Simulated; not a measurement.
# Charge state +1 of V_K (site 2) in K2MoO4 (C2/m), part 2 of 2

How does the lattice of K2MoO4 (C2/m) respond to V_K (site 2) at charge +1, and which states lie at the filling edge? The model is a cell of 56 host atoms with 1 K taken out.

Plane-wave PAW DFT, PBEsol; relaxation and single points of a defect supercell at fixed charge in a uniform background.

So far: The structure; Relaxation, PBEsol.

## (3) Levels and charges at this geometry

Level of this step: plane-wave PAW DFT, PBEsol; single point of a charged defect supercell on the structure relaxed with PBEsol.

The relaxed structure is kept and the sampling changed to a 2×2×2 shifted mesh. This run also reports how far each state near the gap is spread.

The sampling is now a 2×2×2 shifted mesh.

qp1.point/input.yaml reads:

```yaml
crystal:
  checkpoint: "../qp1.relax_smeared.run"
  host: checkpoint
total_charge: 1
basis:
  ecutwfc: 420
  xc_grid: 2
hamiltonian:
  xc: pbesol
kpoints:
  mp_grid: { grid: [2, 2, 2], shift: [0.5, 0.5, 0.5] }
scf:
  occupations: { method: fermi_dirac, width: 0.01 }
  max_iter: 60
output:
  forces: true
  eigenvalues: true
  charged_corrections:
    epsilon: [2.71, 2.75, 2.72]
    static_epsilon: [[6.43, 0.0, -0.24], [0.0, 13.84, 0.0], [-0.24, 0.0, 5.46]]
    defect_position: [0.137616, 0.627231, 0.362384]
  eigenstates: { localisation: true }
  populations: true
  band_densities: [{ bands: [v1, v1] }, { bands: [c1, c1] }]
  write_density: true
  write_potential: true
  volumetric_format: npy
  elf: true
checkpoint:
  read: "../qp1.relax_smeared.run"
  write: "../qp1.point.run"
  compress: false
  write_wavefunctions: false
  write_every: 100000
```

Run with:

```bash
> dft run input.yaml --threads 4 --pin off --max-ram 7536MiB --backend cpu --events-out ev --progress --plain --runs-dir out
```

Numbers of over 12 decimals in the logs are rounded to 6 here.

The log of the run:

```text
[...]
crystal.checkpoint: the structure is that of <dir>, a `relax` run, at its step 8: its result, under pbesol at a charge of 1 e; 55 atoms read, 0 with a starting moment; crystal.structure_sha256 for this input is
[...]
Crystal: 55 atoms, lattice volume = 1005.578 Å³
Basis set: ecut = 420 eV, 19613 PW (Γ), exchange–correlation on 144×160×192 points (8 copies of the dense FFT grid, shifted against one another)
Bands: 274, of which v1, the nominal top of the filled ones, is band 219 counted from 1 (218 counted from 0)
Symmetry: 1 space group operations
[...]
k-points: 4 of 8 (time reversal used)
[...]
Stability of the state it starts from, as read at its close in the unpolarized treatment: not read negative (Ritz values of 1 − χ₀K, real part plus size of imaginary part, from 1.0 to 1.2, by its mixing steps under no symmetry)
[...]
iter 1 solved again at ethr=1.30e-5 eV; its pass at ethr=3.10e-3 eV (dr2=5.70e-2 eV) is discarded
[...]
SCF iter  16: F=-79903.146426 eV  HF=-79903.146426 eV  |F-HF|=4.60e-8  |Δ(HF+E_count)|=   1.18e-8  Δρ=2.07e-6  dr2=5.83e-8  ethr=2.28e-11  ⟨swp⟩=7.0  Hψ=5538  notcnv=0
SCF 1 converged in 16 iterations: F = -79903.146426 eV  dr2 = 5.83e-8
[...]
WARN: The input density's exchange-correlation potential varies sharply where the density is thin. Do not read a vacuum level from v_tot or v_xc, or from such a field of the output density. [...]
SCF converged after 16 iterations
Free energy (F): -79903.146426 eV
[...]
Internal energy: -79903.129114 eV  (E = F + TS)
E sigma→0 (E₀):  -79903.137770 eV
Entropy (-TS):   -0.017313 eV (-0.315 meV/atom)
Fermi energy:    2.974079 eV
[...]
--- Forces (eV/Å), atoms counted from 1 ---
  atom   1  K     -0.00496791    -0.00256374     0.00129027
  atom   2  K     -0.00214879     0.00835763    -0.00661668
  [... 1 atom left out ...]
  atom   4  K      0.00353758    -0.00027077     0.00824737
  [... 8 atoms left out ...]
  atom  13  K      0.00145327    -0.00649858     0.00216646
  atom  14  K      0.00026602    -0.00127282    -0.00671281
  [... 9 atoms left out ...]
  atom  24  O     -0.01263110    -0.06405271     0.04271941
  [... 3 atoms left out ...]
  atom  28  O     -0.01126069     0.03081764     0.00533461
  [... 3 atoms left out ...]
  atom  32  O      0.00748500     0.04745420    -0.03552575
  [... 3 atoms left out ...]
  atom  36  O      0.01156974    -0.03744762    -0.02367136
  [... 9 atoms left out ...]
  atom  46  O      0.00444003     0.00182238    -0.02532958
  [... 4 atoms left out ...]
  atom  51  O     -0.00469037     0.00274779    -0.00276940
  atom  52  O      0.01607036     0.00113227     0.02192637
  [... 3 atoms left out ...]
  max |Σ_I F_I| component: 5.45e-5 eV/Å
--- Charged-cell corrections in eV (Makov–Payne, q = +1.000 e, ε = [2.710, 2.750, 2.720] of the electrons, [[6.430, 0.000, -0.240], [0.000, 13.840, 0.000], [-0.240, 0.000, 5.460]] with the ions) ---
[...]
F Makov-Payne    = n/a  (the rows are of the electrons' constant alone; dft place-levels tells what screens the charge)
[...]
--- Band table (eV) ---
[...]
[... further k-points left out ...]
--- Löwdin populations: 55 sites ---
  site symbol       q [e]
     0      K      8.1892
     1      K      8.1883
  [... 1 atom left out ...]
     3      K      8.1833
  [... 8 atoms left out ...]
    12      K      8.1765
    13      K      8.1765
  [... 9 atoms left out ...]
    23      O      6.6503
  [... 3 atoms left out ...]
    27      O      6.6530
  [... 3 atoms left out ...]
    31      O      6.6518
  [... 3 atoms left out ...]
    35      O      6.6487
  [... 9 atoms left out ...]
    45      O      6.6679
  [... 4 atoms left out ...]
    50      O      6.6220
    51      O      6.6018
  [... 3 atoms left out ...]
  spilling = 0.005709 (of n_electrons = 438.000000)
--- Band densities, each state counted as filled ---
  window                                       electrons  max residual (eV)  cut levels
  bands: [v1, v1]                               2.000000             3.4e-9           0
  bands: [c1, c1]                               2.000000             5.8e-7           0
```

Wall time 1.9 min (4 threads of Arm Neoverse V1, shared host); peak memory 4.9 GiB; 7.4 min of CPU time.

Under PBEsol at a 2×2×2 shifted mesh the largest force component on this structure is 0.13 eV/Å, so it isn't at rest in these settings.

States next to the filling edge at the first k-point, on the run's own zero (eigenstates.tsv). The participation number counts the atoms that a state is spread over, of 55; bands count from 0.

```
spin  band  energy (eV)  occupation  participation  largest share on  share
both   214        2.852        2.00           24.8               O45   0.08
both   215        2.885        2.00           29.2               O38   0.06
both   216        2.909        2.00           26.7               O27   0.07
both   217        2.931        1.97           28.7               O45   0.06
both   218        2.956        1.72           26.3               O48   0.08
both   219        2.980        0.73           29.6               O37   0.05
both   220        7.574        0.00           18.2              Mo23   0.15
both   221        7.691        0.00           15.6              Mo23   0.17
both   222        7.705        0.00           13.8              Mo19   0.19
both   223        7.721        0.00           19.1              Mo23   0.11
both   224        7.735        0.00           18.5              Mo23   0.13
```

Valence electrons by atom (Löwdin), nearest atoms first, with the excess over far atoms of the same element, which can also hold differences between inequivalent host sites (the log counts sites from 0):

```
atom  distance from the centre (Å)  electrons  excess
 O52                          2.74      6.602  -0.065
 O24                          2.93      6.650  -0.016
 O36                          2.95      6.649  -0.018
 O32                          2.95      6.652  -0.015
 O28                          3.00      6.653  -0.014
 O51                          3.06      6.622  -0.045
  K4                          3.11      8.183  -0.004
 K14                          3.31      8.176  -0.010
```

Valence density in the bc plane at fractional x = 0.138, through the centre, with atoms of K and O within 0.45 Å of it. It is the smooth field of the valence electrons, not physical close to the nuclei.

Values in e/Å³, 13 rows by 16 columns, each cell a mean:
```
0.0 0.1 0.5 0.5 0.1 0.1 0.1 0.1 0.7 1.0 0.2 0.0 0.0 0.2 0.2 0.1
0.3 0.1 0.8 3.7 2.1 0.2 0.0 0.0 0.6 3.1 3.0 0.6 0.0 0.0 0.0 0.2
1.2 1.3 0.3 1.0 2.9 0.9 0.1 0.0 0.0 0.4 1.7 1.3 0.2 0.1 0.1 0.2
0.2 0.7 0.6 0.1 0.1 0.2 0.1 0.0 0.0 0.0 0.1 0.2 0.1 0.2 0.7 0.8
1.2 0.2 0.1 0.1 0.0 0.0 0.0 0.0 0.1 0.1 0.3 1.5 1.4 0.2 0.4 1.9
0.4 0.3 0.2 0.1 0.1 0.0 0.0 0.0 0.0 0.0 0.1 0.9 4.2 2.3 0.2 0.1
0.1 0.2 0.5 0.3 0.2 0.2 0.1 0.0 0.0 0.0 0.0 0.0 0.2 0.6 0.3 0.1
0.1 0.2 1.7 2.5 0.5 0.1 0.1 0.0 0.0 0.0 0.0 0.0 0.0 0.0 0.1 0.1
1.1 0.5 0.5 3.6 2.9 0.3 0.0 0.0 0.0 0.0 0.0 0.0 0.0 0.0 0.0 0.4
0.8 1.7 0.6 0.1 0.4 0.3 0.1 0.0 0.0 0.0 0.0 0.0 0.0 0.0 0.1 0.2
1.0 0.2 0.3 0.1 0.0 0.0 0.0 0.0 0.0 0.0 0.2 0.3 0.1 0.0 0.3 1.5
1.6 0.7 0.1 0.0 0.0 0.0 0.0 0.0 0.0 0.0 0.2 1.7 3.6 0.8 0.1 0.5
0.1 0.3 0.3 0.1 0.1 0.1 0.0 0.0 0.0 0.0 0.0 0.2 2.2 2.5 0.4 0.0
```
Columns run along b (11.3 Å), rows up along c (13.7 Å). Atoms in or near the plane, at fractional coordinates: K at (0.62, 0.87), O at (0.78, 0.08), O at (0.77, 0.59), O at (0.22, 0.36), O at (0.25, 0.85).

ELF in the bc plane at fractional x = 0.138, through the centre, with atoms of K and O within 0.45 Å of it. It is the smooth field of the valence electrons, not physical close to the nuclei.

Ten even steps from '0' (0.00) to '9' (0.87), each cell a mean:
```
00232211014430047863000012566520
00257764211232028999730000011000
21027988852111004998897100000012
88522796688410000499889710000037
99984158999841000026999950011015
48999512688741000000146740146521
22589851024320000002221000059986
84113431000000000002577641027999
98620000000000000000379998412689
88631011110000000000037866862136
23211114553200000000002687897201
01111212466531000000000147898510
01344321146653100000000002455410
00378875212444210000000000000000
31148867852112110000000000000123
98513886797300000000000000000158
99984158999620000000000000000026
58999512577520000000000000145421
22589851013200000001332100147886
96213541000000000001467641015899
99841000000000000000379987400489
88874100000000000000148867861026
35543101111000000000013786797200
00111110134210011100000258898620
```
Columns run along b (11.3 Å), rows up along c (13.7 Å). Atoms in or near the plane, at fractional coordinates: K at (0.62, 0.87), O at (0.78, 0.08), O at (0.77, 0.59), O at (0.22, 0.36), O at (0.25, 0.85).

Electrostatic potential energy in the bc plane at fractional x = 0.138, through the centre, with atoms of K and O within 0.45 Å of it. With pseudopotentials it is smooth inside the atoms' cores, unlike the true potential.

Ten even steps from '_' (-33 eV) to '@' (11 eV), each cell a mean:
```
@@@@@@@@%%##**##%%@@@@@@@@@@@@%%######%%@@@@@@@@@@@@@@@@@@@@@@@@
@@@@@@@@@@##**####%%@@@@@@@@@@%%**--..--**%%@@@@@@@@@@@@@@@@@@@@
%%%%@@@@@@++....++%%@@@@@@@@@@@@%%==______::##%%@@@@@@@@@@@@%%%%
****##%%@@%%--____::%%@@@@@@@@@@@@%%==..____..**%%@@@@@@@@@@%%##
++::--++%%@@@@**::..++@@@@@@@@@@@@@@%%##==....==##@@@@@@@@@@@@##
##++::::++##@@@@@@%%%%@@@@@@@@@@@@@@@@@@%%%%####%%%%@@@@@@@@@@@@
@@%%##++++##%%@@@@@@@@@@@@@@@@@@@@@@@@@@@@@@@@@@@@@@@@@@@@####@@
##@@@@%%%%%%%%@@@@@@@@@@@@@@@@@@@@@@@@@@@@@@@@@@@@@@@@@@@@++::--
--##@@@@@@@@@@@@@@@@@@@@@@@@@@@@@@@@@@@@@@@@**::==##@@@@@@@@**--
##%%%%%%%%@@@@@@@@@@@@@@@@@@@@@@@@@@@@@@@@@@%%::____==@@@@@@@@@@
@@%%%%####%%%%@@@@@@@@@@@@@@@@@@@@@@@@@@@@@@@@%%==..__==@@@@@@@@
@@@@%%##****##%%@@@@@@@@@@@@@@@@@@@@@@@@@@@@@@@@@@%%****@@@@@@@@
@@@@@@%%##****##%%@@@@@@@@@@@@@@@@@@@@@@@@@@@@@@@@@@@@@@@@@@@@@@
@@@@@@@@##==++##%%%%@@@@@@@@@@@@@@@@@@@@@@@@@@@@@@@@@@@@@@@@@@@@
%%%%@@@@%%..__..++%%@@@@@@@@@@@@@@@@@@@@@@@@@@@@@@@@@@@@@@%%%%%%
++**##%%@@##::____==@@@@@@@@@@@@@@@@@@@@@@@@@@@@@@@@@@@@@@@@%%**
==..::++%%@@@@##====%%@@@@@@@@@@@@@@@@@@@@@@@@@@@@@@@@@@@@@@%%##
##==::::++##@@@@@@@@@@@@@@@@@@@@@@@@@@@@@@@@@@@@@@@@@@@@@@@@@@@@
@@%%##++++##%%@@@@@@@@@@@@@@@@@@@@@@@@@@@@@@@@@@@@@@@@@@@@@@%%@@
++%%@@%%%%%%%%%%@@@@@@@@@@@@@@@@@@@@@@@@@@@@@@@@@@@@@@@@@@@@++--
..==%%@@@@@@@@@@@@@@@@@@@@@@@@@@@@@@@@@@@@@@##==**%%@@@@@@@@%%==
##++##%%@@@@@@@@@@@@@@@@@@@@@@@@@@@@@@@@@@@@%%..__..++@@@@@@@@@@
@@@@%%%%%%%%%%@@@@@@@@@@@@@@@@@@@@@@@@@@@@@@@@##::____==@@@@@@@@
@@@@@@%%######%%@@@@@@@@@@@@@@@@%%@@@@@@@@@@@@@@@@##====%%@@@@@@
```
Columns run along b (11.3 Å; values clipped at the 3rd and 97th percentile), rows up along c (13.7 Å). Atoms in or near the plane, at fractional coordinates: K at (0.62, 0.87), O at (0.78, 0.08), O at (0.77, 0.59), O at (0.22, 0.36), O at (0.25, 0.85).

From the caveats of place-levels on the PBEsol run of this state at a 2×2×2 shifted mesh, each cut to its opening words:

- charge +1: it parts from the run at its places by a charge that spreads by about 3.5 Å along one vector (1.3 Å or more is wide), by its potential at epsilon [2.71, 2.75, [...]

## (4) Summary of results

| Quantity | Value |
| --- | --- |
| charge | +1 |
| total moment | none, the run has no spin polarisation |
| energy over the lowest state of this charge, uncorrected | 0.04 eV |
| energy gained in the first finished relaxation of this state as set up | 1.24 eV, from the randomly displaced start |
| largest displacement from the ideal sites | 0.38 Å |
| atoms nearest to the centre | O 2.74, O 2.93, O 2.95, O 2.95, O 3.00, O 3.06, K 3.11 Å |
| states at the filling edge | filled in part |

What this shows: At charge +1 the cell relaxes by 1.24 eV from its start (a figure that depends in part on that start) in its first finished relaxation; after the last one (PBEsol) atoms stand up to 0.38 Å from the ideal sites. place-levels (PBEsol) holds charge +1 at 2 μB (lowest) and 0 μB (0.04 eV over the lowest), and puts (+1/0) at 0.00 eV (with band filling) above the valence top, with a gap of 4.33 eV. Another run of this charge, with another spin or start, lies 0.04 eV lower under PBEsol at a 2×2×2 shifted mesh, a margin that sampling or further relaxation can turn. The energy fell by 1.242 eV from the randomly displaced start; against the sites as typed, K14 ends farthest off, by 0.38 Å, once the mean shift is taken out. Under PBEsol at a 2×2×2 shifted mesh, some levels at the filling edge are filled in part, under a smearing of 0.01 eV. Fixed occupations did not converge here, and a width of 0.01 eV did. What this leaves open: PBEsol makes the gap too small and tends to spread out bound carriers; force components of up to 0.13 eV/Å remain in a run at the final settings.

[Logs are printed without paths, hosts, clocks, repeated set-up lines and the standing remarks that a program may print on its own settings, such as how far it seeks lower states.]

[Hosts, paths, dates, database ids (printed as entryN), source tags and the programs' standing remarks are cut or masked in the printed files.]

[A defect's name tells the site on which it was built; relaxed atoms can leave that site.]

[For some hosts the program warned that the k-mesh of the response run may be too coarse for force constants and the static dielectric constant; such warnings are not shown here.]
